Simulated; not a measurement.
# LuN (Fm-3m): converging a phonon calculation, part 2 of 3

How do the frequencies of LuN (Fm-3m) move with q mesh, k mesh and cutoff?

DFT PBEsol, scalar-relativistic, plane waves, PAW; PAW set soft_1.

So far, highest frequency on the path or at a solved wavevector (cm⁻¹): step 3 (the dispersion) 601; step 4 (q mesh 2×2×2) 586. The relaxed cell has a = 4.702 Å (conventional setting).

**6. Another q mesh, k-mesh 18×18×18, q mesh 6×6×6**

The q mesh is changed to 6×6×6, to see how far the force constants must reach; the k mesh is 18×18×18, against 16×16×16 in the base run, so that the q mesh divides it.

The input, input.yaml:

```yaml
crystal:
  lattice:
    - [0.0, 2.3508731303, 2.3508731303]
    - [2.3508731303, 0.0, 2.3508731303]
    - [2.3508731303, 2.3508731303, 0.0]
  atoms:
    - { symbol: Lu, position: [0.0, 0.0, 0.0] }
    - { symbol: "N", position: [0.5, 0.5, 0.5] }
kpoints:
  mp_grid: { grid: [18, 18, 18] }
hamiltonian:
  xc: pbesol
  pseudopotentials: { kind: paw, paw: { folder: soft_1 }, xc_functional: pbe }
scf:
  occupations: { method: methfessel_paxton, width: 0.2 }
output:
  eigenvalues: true
phonons:
  method: dfpt
  qmesh: [6, 6, 6]
  temperatures: { t_max: 1000, t_step: 50 }
  qpath:
    path:
      - [[0.0, 0.0, 0.0], [0.5, 0.0, 0.5], [0.625, 0.25, 0.625]]
      - [[0.375, 0.375, 0.75], [0.0, 0.0, 0.0], [0.5, 0.5, 0.5], [0.5, 0.25, 0.75], [0.5, 0.0, 0.5]]
    npoints: 10
```

Launch:

```console
$ dft run input.yaml --threads 4 --pin off --max-ram 10240MiB --backend cpu --events-out ev --progress --plain --runs-dir out
```

Numbers of over 12 decimals in the logs are rounded to 6 here.

Log:

```text
Engine: dft, aarch64-unknown-linux-gnu
Pseudopotentials: kind: paw
Pseudopotential: Lu, paw, valence charge 25, recommended cutoff 420 eV (normal), soft_1/Lu.paw
Pseudopotential: N, paw, valence charge 5, recommended cutoff 420 eV (normal), soft_1/N.paw
Functional definition: PBEsol
  exchange = pbesol_x
  correlation = pbesol_c
Crystal: 2 atoms, lattice volume = 25.985 Å³
Basis set: ecut = 420 eV, 531 PW (Γ), exchange–correlation on 48×48×48 points (8 copies of the dense FFT grid, shifted against one another)
Bands: 19, of which v1, the nominal top of the filled ones, is band 15 counted from 1 (14 counted from 0)
Symmetry: 48 space group operations
k-points: 195 of 5832
Non-local potential: Lu, projectors of the file, l = 0: 3, l = 1: 2, l = 2: 2, l = 3: 3
Non-local potential: N, projectors of the file, l = 0: 2, l = 1: 2, l = 2: 1
PAW form: soft (Blöchl's): semilocal exchange-correlation on the pseudo side does not see the compensation charge
PAW frozen core: Lu, regenerated for the run's functional, and the local potential with it (the file was generated under x = pbe(κ = 0.804, μ = 0.219515), c = pbe(β = 0.066725))
PAW frozen core: N, regenerated for the run's functional, and the local potential with it (the file was generated under x = pbe(κ = 0.804, μ = 0.219515), c = pbe(β = 0.066725))
PAW one-centre angular grid: Lu, 590 points (default); XC on 64 Gauss nodes
PAW one-centre angular grid: N, 110 points (default); XC on 64 Gauss nodes
Initial density: superposition of atomic densities (chi_scale 0.1, normalization cell, long waves kept (reshape's long-wave potential 0.00 eV rms))
Initial wavefunctions: pseudopotential atomic-orbital guess
Functional: x = pbesol(κ = 0.804, μ = 0.123457), c = pbesol(β = 0.046)
SCF iter   1: F=—  HF=-14994.532591 eV  |F-HF|=—  |Δ(HF+E_count)|=         —  Δρ=5.03e-2  dr2=4.88e-1  ethr=3.10e-3  ⟨swp⟩=5.3  Hψ=21166  notcnv=0
preconditioner: auto → Kerker (q_TF=auto, 2.794 Å⁻¹)  [metal: Δε(μ)=0.034 eV  Ē_g=14.730 eV  σ=0.200 eV  W_gap=0.14  n_scr=14 (ndim 8)  ℏωp=38.5 eV  f_vac=0.000  D(μ)=0.03/eV (n_scr^D=0)]
SCF iter   2: F=—  HF=-14994.474284 eV  |F-HF|=—  |Δ(HF+E_count)|=   5.83e-2  S|Δr|=    0.00e0  Δρ=3.16e-2  dr2=1.64e-1  ethr=1.63e-3  ⟨swp⟩=2.5  Hψ=7880  notcnv=0
SCF iter   3: F=—  HF=-14994.464945 eV  |F-HF|=—  |Δ(HF+E_count)|=   9.34e-3  S|Δr|=    0.00e0  Δρ=1.12e-2  dr2=3.35e-2  ethr=5.45e-4  ⟨swp⟩=2.3  Hψ=6322  notcnv=0
SCF iter   4: F=—  HF=-14994.444596 eV  |F-HF|=—  |Δ(HF+E_count)|=   2.03e-2  S|Δr|=    0.00e0  Δρ=5.55e-3  dr2=6.05e-3  ethr=1.12e-4  ⟨swp⟩=3.2  Hψ=10593  notcnv=0
SCF iter   5: F=—  HF=-14994.443635 eV  |F-HF|=—  |Δ(HF+E_count)|=   9.61e-4  S|Δr|=    0.00e0  Δρ=2.68e-3  dr2=1.16e-3  ethr=2.02e-5  ⟨swp⟩=3.2  Hψ=7736  notcnv=0
SCF iter   6: F=—  HF=-14994.444141 eV  |F-HF|=—  |Δ(HF+E_count)|=   5.06e-4  S|Δr|=    0.00e0  Δρ=7.17e-4  dr2=9.96e-5  ethr=3.87e-6  ⟨swp⟩=2.5  Hψ=6819  notcnv=0
[...]
SCF iter   9: F=—  HF=-14994.444150 eV  |F-HF|=—  |Δ(HF+E_count)|=   6.81e-7  S|Δr|=    0.00e0  Δρ=1.25e-5  dr2=2.51e-8  ethr=2.09e-9  ⟨swp⟩=3.1  Hψ=8582  notcnv=0
SCF iter  10: F=—  HF=-14994.444150 eV  |F-HF|=—  |Δ(HF+E_count)|=   9.41e-9  S|Δr|=    0.00e0  Δρ=3.52e-6  dr2=2.67e-9  ethr=8.36e-11  ⟨swp⟩=2.7  Hψ=7151  notcnv=0
SCF iter  11: F=—  HF=-14994.444150 eV  |F-HF|=—  |Δ(HF+E_count)|=  5.64e-10  S|Δr|=    0.00e0  Δρ=5.24e-7  dr2=5.21e-11  ethr=8.89e-12  ⟨swp⟩=2.6  Hψ=7030  notcnv=0
SCF iter  12: F=-14994.444150 eV  HF=-14994.444150 eV  |F-HF|=3.64e-12  |Δ(HF+E_count)|=  7.28e-12  S|Δr|=    0.00e0  Δρ=1.14e-7  dr2=3.13e-12  ethr=1.00e-12  ⟨swp⟩=9.9  Hψ=28787  notcnv=0
SCF 1 converged in 12 iterations: F = -14994.444150 eV  dr2 = 3.13e-12
[...]
eigensolver tolerance schedule: the retry pair's looser diagonalisation over-reported the residual by 301284.44 of it (diagonalisation noise at an unbounded share of the residual, at the tolerance the schedule requests for it); recorded, not acted on — ethr = c·dr2/N_el stays at c = 1.0e-1
[...]
SCF 2 converged in 3 iterations: F = -14994.444150 eV  dr2 = 2.79e-12
phonons: the bands overlap, so this run is a metal and interpolates without the dipole-dipole term. If the crystal is really an insulator or semiconductor, its LO-TO splitting is missing
NSCF: frozen V_eff on 195 k-points
WARN: eigensolver did not converge in 10 slots of this pass, the one above among them; of largest residual over every band (k=78): 1 band(s) unlocked (lowest unlocked band 18, counted from 0; max residual 2.65e-3 eV among the unlocked bands, 2.65e-3 eV over every band); of lowest unlocked band (k=67): band 18
NSCF: frozen V_eff on 480 k-points
DFPT response loops at q = (0, 0, 0) (fractional): preconditioner auto → Kerker (q_TF=auto, 2.794 Å⁻¹) (partly filled bands, converged f_vac=0.000); β = 1.00, the filter's whole step (`scf.mixing.beta` (0.50) is not read by the response loops under this deck's `scf.mixing.preconditioner`; to damp them name `kerker` or `kerker_dos`, under which they read `scf.mixing.beta`, and type it under 1.00, their step now; both keys bind the ground state too); Broyden in place of MSR1
NSCF: frozen V_eff on 6156 k-points
DFPT response loops at q = (0, 0, 0.166667) (fractional): mixed as the last ones told, above
NSCF: frozen V_eff on 6156 k-points
DFPT response loops at q = (0, 0, 0.333333) (fractional): mixed as the last ones told, above
NSCF: frozen V_eff on 3100 k-points
DFPT response loops at q = (0, 0, -0.5) (fractional): mixed as the last ones told, above
NSCF: frozen V_eff on 3258 k-points
DFPT response loops at q = (0, 0.166667, 0.166667) (fractional): mixed as the last ones told, above
NSCF: frozen V_eff on 11664 k-points
DFPT response loops at q = (0, 0.166667, 0.333333) (fractional): mixed as the last ones told, above
NSCF: frozen V_eff on 11664 k-points
DFPT response loops at q = (0, 0.166667, -0.5) (fractional): mixed as the last ones told, above
NSCF: frozen V_eff on 11664 k-points
DFPT response loops at q = (0, 0.166667, -0.333333) (fractional): mixed as the last ones told, above
NSCF: frozen V_eff on 6156 k-points
DFPT response loops at q = (0, 0.166667, -0.166667) (fractional): mixed as the last ones told, above
NSCF: frozen V_eff on 3258 k-points
DFPT response loops at q = (0, 0.333333, 0.333333) (fractional): mixed as the last ones told, above
```

It took 20 min on 4 threads of Arm Neoverse V2, shared host; peak memory 6.5 GiB.

The run was cut off at the time limit after its SCF cycle had converged; no result of it is taken.

The program's message: “Warning:”

**7. Another k mesh, k-mesh 6×6×6, q mesh 2×2×2**

The k mesh is changed to 6×6×6 on a small fixed q mesh, to find the coarsest that serves.

Edit input.yaml of step 6 so:

```diff
@@ -9,3 +9,3 @@
 kpoints:
-  mp_grid: { grid: [18, 18, 18] }
+  mp_grid: { grid: [6, 6, 6] }
 hamiltonian:
@@ -19,3 +19,3 @@
   method: dfpt
-  qmesh: [6, 6, 6]
+  qmesh: [2, 2, 2]
   temperatures: { t_max: 1000, t_step: 50 }
```

Log:

```text
[...]
Crystal: 2 atoms, lattice volume = 25.985 Å³
Basis set: ecut = 420 eV, 531 PW (Γ), exchange–correlation on 48×48×48 points (8 copies of the dense FFT grid, shifted against one another)
Bands: 19, of which v1, the nominal top of the filled ones, is band 15 counted from 1 (14 counted from 0)
Symmetry: 48 space group operations
k-points: 16 of 216
[...]
SCF iter   1: F=—  HF=-14994.522211 eV  |F-HF|=—  |Δ(HF+E_count)|=         —  Δρ=5.03e-2  dr2=4.89e-1  ethr=3.10e-3  ⟨swp⟩=5.3  Hψ=1701  notcnv=0
[...]
SCF iter  10: F=-14994.435670 eV  HF=-14994.435670 eV  |F-HF|=1.82e-12  |Δ(HF+E_count)|=  1.29e-10  S|Δr|=    0.00e0  Δρ=9.39e-8  dr2=5.71e-13  ethr=1.00e-12  ⟨swp⟩=8.5  Hψ=2686  notcnv=0
SCF 1 converged in 10 iterations: F = -14994.435670 eV  dr2 = 5.71e-13
[...]
SCF iter   3: F=-14994.435670 eV  HF=-14994.435670 eV  |F-HF|=5.46e-12  |Δ(HF+E_count)|=  3.64e-12  S|Δr|=    0.00e0  Δρ=1.29e-7  dr2=1.48e-12  ethr=1.00e-12  ⟨swp⟩=2.8  Hψ=899  notcnv=0
SCF 2 converged in 3 iterations: F = -14994.435670 eV  dr2 = 1.48e-12
[...]
SCF converged after 10 iterations
[...]
Free energy (F): -14994.435670 eV
[...]
Internal energy: -14994.436993 eV  (E = F + TS)
E sigma→0 (E₀):  -14994.436001 eV
Entropy (-TS):   0.001324 eV (0.662 meV/atom)
Fermi energy:    17.099382 eV
[...]
--- Band table (eV; the first three rows and the last of 16) ---
  k-point 0: bands = [... 11 lower, 14.1323, 17.3115, 17.3115, 17.3115, 20.3995, 20.3995, 20.3995, 20.8822]
  k-point 1: bands = [... 11 lower, 14.1335, 15.6868, 16.3515, 16.3515, 20.6222, 21.1839, 21.1839, 22.5401]
  k-point 2: bands = [... 11 lower, 14.1358, 14.3247, 15.0328, 15.0328, 21.6444, 23.0095, 23.0095, 24.5311]
  k-point 15: bands = [... 11 lower, 14.1028, 14.8325, 15.1733, 15.2906, 19.6531, 23.4112, 25.4434, 26.2896]
[...]
ASR residual: 3.145e-5 → 0.000e0 eV/Å²; symmetrization residual: 1.860e-6 eV/Å²
  ASR residual per site (eV/Å²): 3.15e-5 9.52e-6
  Γ frequencies (cm⁻¹): 0.00 0.00 0.00 246.26 246.26 246.26
--- Phonons (arbitrary-q DFPT): 3 irreducible q on the 2×2×2 mesh ---
[...]
interpolated dispersion: 62 rows × 6 modes
[...]
```

Run time: 5.9 s. Hardware: 4 threads; peak memory 0.48 GiB.

The run finished; it serves as a test, and its numbers are not taken as the result.

**8. Another k mesh, k-mesh 8×8×8, q mesh 2×2×2**

The k mesh is changed to 8×8×8 on a small fixed q mesh, to find the coarsest that serves.

Edit input.yaml of step 7 so:

```diff
@@ -9,3 +9,3 @@
 kpoints:
-  mp_grid: { grid: [6, 6, 6] }
+  mp_grid: { grid: [8, 8, 8] }
 hamiltonian:
```

Log:

```text
[...]
Crystal: 2 atoms, lattice volume = 25.985 Å³
Basis set: ecut = 420 eV, 531 PW (Γ), exchange–correlation on 48×48×48 points (8 copies of the dense FFT grid, shifted against one another)
Bands: 19, of which v1, the nominal top of the filled ones, is band 15 counted from 1 (14 counted from 0)
Symmetry: 48 space group operations
k-points: 29 of 512
[...]
SCF iter   1: F=—  HF=-14994.530449 eV  |F-HF|=—  |Δ(HF+E_count)|=         —  Δρ=5.03e-2  dr2=4.88e-1  ethr=3.10e-3  ⟨swp⟩=5.2  Hψ=3092  notcnv=0
[...]
SCF iter  10: F=-14994.442179 eV  HF=-14994.442179 eV  |F-HF|=5.46e-12  |Δ(HF+E_count)|=  5.28e-11  S|Δr|=    0.00e0  Δρ=6.27e-8  dr2=3.36e-13  ethr=1.00e-12  ⟨swp⟩=9.3  Hψ=5127  notcnv=0
SCF 1 converged in 10 iterations: F = -14994.442179 eV  dr2 = 3.36e-13
[...]
SCF iter   3: F=-14994.442179 eV  HF=-14994.442179 eV  |F-HF|=1.82e-12  |Δ(HF+E_count)|=  7.28e-12  S|Δr|=    0.00e0  Δρ=1.05e-7  dr2=2.09e-12  ethr=1.00e-12  ⟨swp⟩=7.1  Hψ=2592  notcnv=0
SCF 2 converged in 3 iterations: F = -14994.442179 eV  dr2 = 2.09e-12
[...]
SCF converged after 10 iterations
[...]
Free energy (F): -14994.442179 eV
[...]
Internal energy: -14994.443247 eV  (E = F + TS)
E sigma→0 (E₀):  -14994.442446 eV
Entropy (-TS):   0.001068 eV (0.534 meV/atom)
Fermi energy:    17.122054 eV
[...]
--- Band table (eV; the first three rows and the last of 29) ---
  k-point 0: bands = [... 11 lower, 14.1367, 17.3170, 17.3170, 17.3170, 20.3994, 20.3994, 20.3994, 20.8843]
  k-point 1: bands = [... 11 lower, 14.1374, 16.2347, 16.7074, 16.7074, 20.5288, 20.8608, 20.8608, 21.9461]
  k-point 2: bands = [... 11 lower, 14.1391, 14.7836, 15.6480, 15.6480, 20.9884, 22.0204, 22.0204, 23.7154]
  k-point 28: bands = [... 11 lower, 14.1258, 14.8177, 14.9611, 14.9611, 21.4808, 21.4808, 25.6939, 26.2942]
[...]
ASR residual: 2.064e-5 → 0.000e0 eV/Å²; symmetrization residual: 1.365e-6 eV/Å²
  ASR residual per site (eV/Å²): 2.06e-5 7.54e-6
  Γ frequencies (cm⁻¹): 0.00 0.00 0.00 230.14 230.14 230.14
--- Phonons (arbitrary-q DFPT): 3 irreducible q on the 2×2×2 mesh ---
[...]
interpolated dispersion: 62 rows × 6 modes
[...]
```

Run time: 11 s. Hardware: 4 threads; peak memory 0.55 GiB.

The run finished; it serves as a test, and its numbers are not taken as the result.

**9. Another k mesh, k-mesh 12×12×12, q mesh 2×2×2**

The k mesh is changed to 12×12×12 on a small fixed q mesh, to find the coarsest that serves.

Edit input.yaml of step 8 so:

```diff
@@ -9,3 +9,3 @@
 kpoints:
-  mp_grid: { grid: [8, 8, 8] }
+  mp_grid: { grid: [12, 12, 12] }
 hamiltonian:
```

Log:

```text
[...]
Crystal: 2 atoms, lattice volume = 25.985 Å³
Basis set: ecut = 420 eV, 531 PW (Γ), exchange–correlation on 48×48×48 points (8 copies of the dense FFT grid, shifted against one another)
Bands: 19, of which v1, the nominal top of the filled ones, is band 15 counted from 1 (14 counted from 0)
Symmetry: 48 space group operations
k-points: 72 of 1728
[...]
k-point 71: bands = [... 11 lower, 14.1255, 14.8163, 14.9594, 14.9594, 21.4800, 21.4800, 25.6933, 26.2946]
[...]
ASR residual: 7.199e-5 → 0.000e0 eV/Å²; symmetrization residual: 1.693e-6 eV/Å²
  ASR residual per site (eV/Å²): 7.20e-5 1.25e-5
  Γ frequencies (cm⁻¹): 0.00 0.00 0.00 242.16 242.16 242.16
--- Phonons (arbitrary-q DFPT): 3 irreducible q on the 2×2×2 mesh ---
[...]
interpolated dispersion: 62 rows × 6 modes
[...]
[key lines of the parts left out:]
SCF converged after 10 iterations
Free energy (F): -14994.444241 eV
Fermi energy:    17.155947 eV
```

The job ended after 28 s (4 threads; peak memory 0.93 GiB).

Frequencies (cm⁻¹) solved at each irreducible wavevector; negative means imaginary. Frequencies by wavevector, by row:

```tsv
q in reciprocal lattice units	star	mode 1	mode 2	mode 3	mode 4	mode 5	mode 6
0 0 0	1	0	0	0	242.2	242.2	242.2
0 0 -0.5	4	107.2	107.2	225.3	429.6	429.6	585.9
0 -0.5 -0.5	3	125.4	125.4	179.8	319.9	319.9	484.4
```

The highest optical mode at the zone centre (no LO-TO term) is 242.2 cm⁻¹, +6.9 cm⁻¹ against the base run.

**10. Another k mesh, q mesh 2×2×2**

The k mesh is changed to 16×16×16 on a small fixed q mesh, to find the coarsest that serves.

Edit input.yaml of step 9 so:

```diff
@@ -9,3 +9,3 @@
 kpoints:
-  mp_grid: { grid: [12, 12, 12] }
+  mp_grid: { grid: [16, 16, 16] }
 hamiltonian:
```

Log:

```text
[...]
Crystal: 2 atoms, lattice volume = 25.985 Å³
Basis set: ecut = 420 eV, 531 PW (Γ), exchange–correlation on 48×48×48 points (8 copies of the dense FFT grid, shifted against one another)
Bands: 19, of which v1, the nominal top of the filled ones, is band 15 counted from 1 (14 counted from 0)
Symmetry: 48 space group operations
k-points: 145 of 4096
[...]
k-point 144: bands = [... 11 lower, 14.1267, 14.8179, 14.9609, 14.9609, 21.4807, 21.4807, 25.6939, 26.2944]
[...]
ASR residual: 6.519e-5 → 0.000e0 eV/Å²; symmetrization residual: 1.680e-6 eV/Å²
  ASR residual per site (eV/Å²): 1.74e-5 6.52e-5
  Γ frequencies (cm⁻¹): 0.00 0.00 0.00 235.29 235.29 235.29
--- Phonons (arbitrary-q DFPT): 3 irreducible q on the 2×2×2 mesh ---
[...]
interpolated dispersion: 62 rows × 6 modes
[...]
[key lines of the parts left out:]
SCF converged after 12 iterations
Free energy (F): -14994.444245 eV
Fermi energy:    17.218139 eV
```

Elapsed: 62 s, on 4 threads; peak memory 1.7 GiB; 4 min of CPU time.

Frequencies (cm⁻¹) solved at each irreducible wavevector; negative means imaginary. Frequencies by wavevector, by row:

```tsv
q in reciprocal lattice units	star	mode 1	mode 2	mode 3	mode 4	mode 5	mode 6
0 0 0	1	0	0	0	235.3	235.3	235.3
0 0 -0.5	4	107	107	225.5	429.3	429.3	586.3
0 -0.5 -0.5	3	126.2	126.2	179.7	322.6	322.6	484.6
```

The highest optical mode at the zone centre (no LO-TO term) is 235.3 cm⁻¹, +0.0 cm⁻¹ against the base run.

**11. Another k mesh, k-mesh 24×24×24, q mesh 2×2×2**

The k mesh is changed to 24×24×24 on a small fixed q mesh, to find the coarsest that serves.

Edit input.yaml of step 10 so:

```diff
@@ -9,3 +9,3 @@
 kpoints:
-  mp_grid: { grid: [16, 16, 16] }
+  mp_grid: { grid: [24, 24, 24] }
 hamiltonian:
```

Log:

```text
[...]
Crystal: 2 atoms, lattice volume = 25.985 Å³
Basis set: ecut = 420 eV, 531 PW (Γ), exchange–correlation on 48×48×48 points (8 copies of the dense FFT grid, shifted against one another)
Bands: 19, of which v1, the nominal top of the filled ones, is band 15 counted from 1 (14 counted from 0)
Symmetry: 48 space group operations
k-points: 413 of 13824
[...]
k-point 412: bands = [... 11 lower, 14.1268, 14.8181, 14.9611, 14.9611, 21.4808, 21.4808, 25.6940, 26.2944]
[...]
ASR residual: 7.273e-5 → 0.000e0 eV/Å²; symmetrization residual: 1.852e-6 eV/Å²
  ASR residual per site (eV/Å²): 2.38e-5 7.27e-5
  Γ frequencies (cm⁻¹): 0.00 0.00 0.00 232.08 232.08 232.08
--- Phonons (arbitrary-q DFPT): 3 irreducible q on the 2×2×2 mesh ---
[...]
interpolated dispersion: 62 rows × 6 modes
[...]
[key lines of the parts left out:]
SCF converged after 12 iterations
Free energy (F): -14994.444045 eV
Fermi energy:    17.222864 eV
```

Elapsed: 3.2 min, on 4 threads; peak memory 4.7 GiB; 12 min of CPU time.

Frequencies (cm⁻¹) solved at each irreducible wavevector; negative means imaginary. Frequencies by wavevector, by row:

```tsv
q in reciprocal lattice units	star	mode 1	mode 2	mode 3	mode 4	mode 5	mode 6
0 0 0	1	0	0	0	232.1	232.1	232.1
0 0 -0.5	4	107	107	225.5	429.3	429.3	586.4
0 -0.5 -0.5	3	125.5	125.5	179.6	317.8	317.8	484.5
```

The highest optical mode at the zone centre (no LO-TO term) is 232.1 cm⁻¹, -3.2 cm⁻¹ against the base run.

**12. Comparing the runs**

Times are for 4 threads of Arm Neoverse V2, shared host. Results by setting:

```tsv
no.	k-mesh	lowest mode on the q mesh (acoustic modes at Γ apart) (cm⁻¹)	highest frequency on the path or at a solved wavevector (cm⁻¹)	time	memory (GiB)
1	12×12×12	107.2	585.9	28 s	0.93
2	16×16×16	107.0	586.3	62 s	1.7
3	24×24×24	107.0	586.4	3.2 min	4.7
```

The phonon density of states has structure finer than the step of the table below, so its rows give means over 20 cm⁻¹, whole bins alone (the curve runs from 2.5 to 588 cm⁻¹). Peaks (cm⁻¹: height): 12×12×12 122.5: 0.0422, 177.5: 0.0390, 382.5: 0.0258, 487.5: 0.0264; 16×16×16 122.5: 0.0409, 177.5: 0.0386, 382.5: 0.0267, 487.5: 0.0274; 24×24×24 122.5: 0.0417, 177.5: 0.0386, 382.5: 0.0253, 487.5: 0.0270.

The runs together. Table of phonon density of states by wavenumber; means over each step; values in 1/cm⁻¹/cell:

```tsv
wavenumber (cm⁻¹)	12×12×12	16×16×16	24×24×24
20	1.3e-4	1.4e-4	1.3e-4
40	7.3e-4	7.5e-4	7.5e-4
60	0.00251	0.00259	0.00260
80	0.00776	0.00790	0.00795
100	0.0243	0.0242	0.0245
120	0.0386	0.0382	0.0383
140	0.0214	0.0216	0.0213
160	0.0142	0.0144	0.0142
180	0.0244	0.0243	0.0243
200	0.0121	0.0122	0.0122
220	0.00366	0.00375	0.00374
240	9.7e-5	2.6e-4	3.4e-4
260	7.2e-4	8.5e-4	9.0e-4
280	0.00131	0.00140	0.00144
300	0.00202	0.00209	0.00215
320	0.00381	0.00360	0.00422
340	0.00992	0.00961	0.0106
360	0.0171	0.0167	0.0171
380	0.0236	0.0239	0.0231
400	0.0158	0.0160	0.0153
420	0.0138	0.0138	0.0136
440	0.0139	0.0138	0.0136
460	0.00726	0.00747	0.00717
480	0.0147	0.0144	0.0146
500	0.0125	0.0126	0.0124
520	0.00615	0.00621	0.00609
540	0.00393	0.00396	0.00390
560	0.00247	0.00250	0.00246
```

The runs together, line C_V. The C_V by temperature; values in J/mol-atom/K:

```tsv
temperature (K)	12×12×12 = 16×16×16	24×24×24
0	0	0
50	4.25	4.26
100	10.3	10.3
150	14.6	14.6
200	17.6	17.6
250	19.6	19.6
300	21.0	21.0
350	21.9	21.9
400	22.5	22.5
450	23.0	23.0
500	23.3	23.3
550	23.6	23.6
600	23.8	23.8
650	24.0	24.0
700	24.1	24.1
750	24.2	24.2
800	24.3	24.3
850	24.4	24.4
900	24.4	24.4
950	24.5	24.5
1000	24.5	24.5
```

(Part 2 of 3 ends here.)

[Logs are printed without paths, hosts, clocks, repeated set-up lines and the standing remarks that a program may print on its own settings, such as how far it seeks lower states.]

[Hosts, paths, dates, database ids (printed as entryN), source tags and the programs' standing remarks are cut or masked in the printed files.]
